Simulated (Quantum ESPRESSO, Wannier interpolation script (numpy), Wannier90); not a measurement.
# Strain and the Hall conductivities of Hf, part 2 of 2

How sensitive is the Hall response of Hf to the lattice?

Quantum ESPRESSO and Wannier90; PBE, plane waves, spinors with spin–orbit coupling; Wannier interpolation.

So far. Step 6 (Interpolation on dense meshes): On the meshes from coarse to fine the spin Hall component z:xy at 300 K reads -374, -375 and -374 (hbar/e) S/cm. The last step changes it by under 1 %, so at the Fermi energy the sum has settled for this model. Step 7 (SCF on spinors, Quantum ESPRESSO): The run, held to time reversal, converged; its Fermi energy lies at 15.70 eV on this program's zero.

### Step 9. Berry-phase sums

Level of this step: Wannier interpolation of PBE plane-wave DFT on spinors with spin-orbit coupling, PseudoDojo norm-conserving fully relativistic potentials; rigid bands, intrinsic parts (Wannier interpolation script (numpy)).

The same sums are made on Wannier90's model.

Input file berry.in:

```
seed = w
model = wannier90
reduce_mesh = true
fermi_energy = 15.70128
temperature = 300
threads = 4
electrons = 8
meshes = 30 30 18  60 60 36  90 90 54
outer_window = 7.9 51.88
frozen_window = 7.9 18.7
broadening = 0.2
```

Command:

```
$ python berry.py berry.in
```

Log:

```text
Wannier interpolation of Berry-phase quantities

 bands 74, functions 36, k-points 75 (5 5 3), neighbours 8
 states in the outer window: 68 to 72; frozen: 14 to 20
 subspace: Omega_I = 39.5197 A^2 [...]; least singular value of the projections 3.08e-02; [...]; share on the trial orbitals 0.9601
 total spread 66.7919 A^2
   n      centre (A)                     spread (A^2)
   1    0.0000    1.8079    1.2386     2.3064
   2    0.0000    1.8079    1.2386     2.3064
   3    0.0000    1.8079    1.2386     2.6632
   4    0.0000    1.8079    1.2386     2.6632
   5    0.0000    1.8406    1.2386     2.5699
   6    0.0000    1.8406    1.2386     2.5699
[...]
sums are averaged over 48 operations of the point group (24 with time reversal)
 Fermi level of the model for 8 electrons at 300 K: 15.6816 eV (-20 meV from the typed one)
 model ready after 6 s

 anomalous Hall conductivity at the Fermi level (S/cm)
   mesh            T = 0: yz          zx          xy    |  T: yz          zx          xy       seconds   points summed
   30   30   18          0.0         0.0         0.0  |         0.0         0.0         0.0      11.9     16200
   60   60   36          0.0         0.0         0.0  |         0.0         0.0         0.0       7.5      9975
   90   90   54          0.0         0.0         0.0  |         0.0         0.0         0.0      20.4     27750
 mesh 30 30 18: spin Hall z:xy x:yz y:zx    -488.0     -70.9     143.7; orbital    2752.0    5123.7    4421.3; Nernst   0.000   0.000   0.000
 mesh 60 60 36: spin Hall z:xy x:yz y:zx    -492.7     -69.5     144.3; orbital    2751.1    5123.2    4418.6; Nernst   0.000   0.000   0.000
 mesh 90 90 54: spin Hall z:xy x:yz y:zx    -494.3     -63.0     144.7; orbital    2750.7    5124.9    4418.9; Nernst   0.000   0.000   0.000
 largest part removed by the averaging on the shifted mesh 30 30 18 (noise of model and mesh): ahc 0, shc 8, ohc 18

 at the Fermi level, T = 300 K: states below 8.000, density of states 1.424 /eV a cell
[...]
plasma energies xx yy zz (eV):    4.098    4.098    4.273
[...]
spin Hall conductivity ((hbar/e) S/cm); rows current, columns field
   x         0.0        0.0        0.0
             0.0        0.0      -63.0
             0.0     -144.7        0.0
   y         0.0        0.0       63.0
             0.0        0.0        0.0
           144.7        0.0        0.0
   z         0.0     -494.3        0.0
           494.3        0.0        0.0
             0.0        0.0        0.0
 orbital (atom-centred) Hall conductivity ((hbar/e) S/cm); rows current, columns field
   x         0.0        0.0        0.0
             0.0        0.0     5124.9
             0.0    -4418.9        0.0
   y         0.0        0.0    -5124.9
             0.0        0.0        0.0
          4418.9        0.0        0.0
   z         0.0     2750.7        0.0
         -2750.7        0.0        0.0
             0.0        0.0        0.0
[...]
done after 46 s
```

Wall time 47 s (4 threads of Arm Neoverse V1, shared host); peak memory 0.44 GiB; 2.9 min of CPU time.

The model follows the run's bands within 1.5 eV of the Fermi energy to 30 meV r.m.s. and 107 meV at worst, inside the 50 and 400 meV that were set as limits.

On the meshes from coarse to fine the spin Hall component z:xy at 300 K reads -488, -493 and -494 (hbar/e) S/cm. The last step changes it by under 1 %, so at the Fermi energy the sum has settled for this model.

### Step 10. The other members

The remaining members follow the same steps, on meshes that follow the cell. Their meshes and the values on the three meshes of the zone sum are listed; a run whose values don't stand shows the reason.

```tsv
run	SCF mesh	Wannier mesh	finest sum	spin Hall value on the three meshes
volume strain -0.030	8×8×4	5×5×3	90×90×54	-425, -426, -427
volume strain +0.030	8×8×4	5×5×3	85×85×51	-332, -332, -332
volume strain +0.060	7×7×4	5×5×3	85×85×51	-287, -288, -288
```

### Step 11. Trends

```tsv
run	spin Hall conductivity ((hbar/e) S/cm)	miss along the path near the Fermi energy, r.m.s. (eV)
unstrained	-374	0.0281
volume strain -0.060	-494	0.0298
volume strain -0.030	-427	0.0288
volume strain +0.030	-332	0.0247
volume strain +0.060	-288	0.0244
```

The runs together, line z:xy. Spin Hall conductivity, z:xy against shift of the Fermi energy, zero at the neutral filling; values in (hbar/e) S/cm:

```tsv
shift of the Fermi energy (eV)	unstrained	volume strain -0.060	volume strain -0.030	volume strain +0.030	volume strain +0.060
-1.50	856	1112	968	836	793
-1.35	1247	1003	1142	1244	1156
-1.20	766	640	699	853	962
-1.05	547	534	533	573	608
-0.90	521	516	534	504	495
-0.75	294	132	215	363	393
-0.60	-4	-73.2	-33.5	22.9	38.6
-0.45	-34	-103	-64.4	-14.7	-8.3
-0.30	-360	-352	-354	-362	-366
-0.15	-544	-625	-583	-504	-448
0.00	-374	-494	-427	-332	-288
0.15	28.1	-43.3	8.5	27.2	22.8
0.30	310	329	328	278	242
0.45	157	177	174	136	105
0.60	-65	-33.1	-40.7	-91.9	-138
0.75	-414	-341	-364	-470	-540
0.90	-1040	-886	-975	-1042	-1035
1.05	-1049	-1055	-1057	-1049	-1085
1.20	-1127	-1019	-1080	-1158	-1169
1.35	-1061	-1059	-1088	-1033	-1012
1.50	-812	-984	-910	-737	-729
```

The three components z:xy, x:yz and y:zx, in (ħ/e) S/cm:

```tsv
run	z:xy	x:yz	y:zx
unstrained	-374	-77	126
volume strain -0.060	-494	-63	145
volume strain -0.030	-427	-70	136
volume strain +0.030	-332	-83	115
volume strain +0.060	-288	-94	104
```

### Step 12. A law for the trend

If no state crosses the Fermi energy abruptly, the value should move smoothly with the strain ε, and a parabola σ = c0 + c1 ε + c2 ε² should hold the slope and its change. Runs flagged as in doubt, or whose last mesh step exceeds 10 %, are not used. The run “volume strain +0.030” is left out of the fit.

```tsv
ε	computed ((hbar/e) S/cm)	fit	residual
-0.060	-494	-493	-1
-0.030	-427	-429	2
0.000	-374	-373	-1
0.060	-288	-288	0
```

Least squares gives c0 = -372.8, c1 = 1710 and c2 = -5000 (hbar/e) S/cm, with an r.m.s. residual of 1.0. At ε = 0.030 the fit gives (-372.8) + (1710) × (0.030) + (-5000) × (0.030)² = -326, and the run left out has -332.

### Step 13. What came out

* spin Hall conductivity z:xy, unstrained: -374 (hbar/e) S/cm
* spin Hall conductivity z:xy, volume strain -0.060: -494 (hbar/e) S/cm
* spin Hall conductivity z:xy, volume strain -0.030: -427 (hbar/e) S/cm
* spin Hall conductivity z:xy, volume strain +0.030: -332 (hbar/e) S/cm
* spin Hall conductivity z:xy, volume strain +0.060: -288 (hbar/e) S/cm

What this shows: The component that moves most, z:xy, spans -494 to -288 (ħ/e) S/cm over the 5 runs whose values stand. Atoms moved with the cell and were not relaxed. The fit misses the run left out by 6 (hbar/e) S/cm, against a spread of 206 over the series. All runs share the errors of the recipe, which such a test can't show. Only the intrinsic part is computed; wherever there are carriers, scattering adds side-jump and skew parts of either sign.

[Logs and program files are shortened in this print: banners, set-up blocks, solver, clock and traceback lines can be left out without a mark of their own.]

[Logs are printed without paths, hosts, clocks, repeated set-up lines and the standing remarks that a program may print on its own settings, such as how far it seeks lower states.]

[Hosts, paths, dates, database ids (printed as entryN), source tags and the programs' standing remarks are cut or masked in the printed files.]

[Where a cell is said to come from a database of computed structures, the database is the Materials Project.]

[Lattice constants of own cells that a recipe calls measured were typed without a cited source.]

[This study's Quantum ESPRESSO runs used version 7.5.]
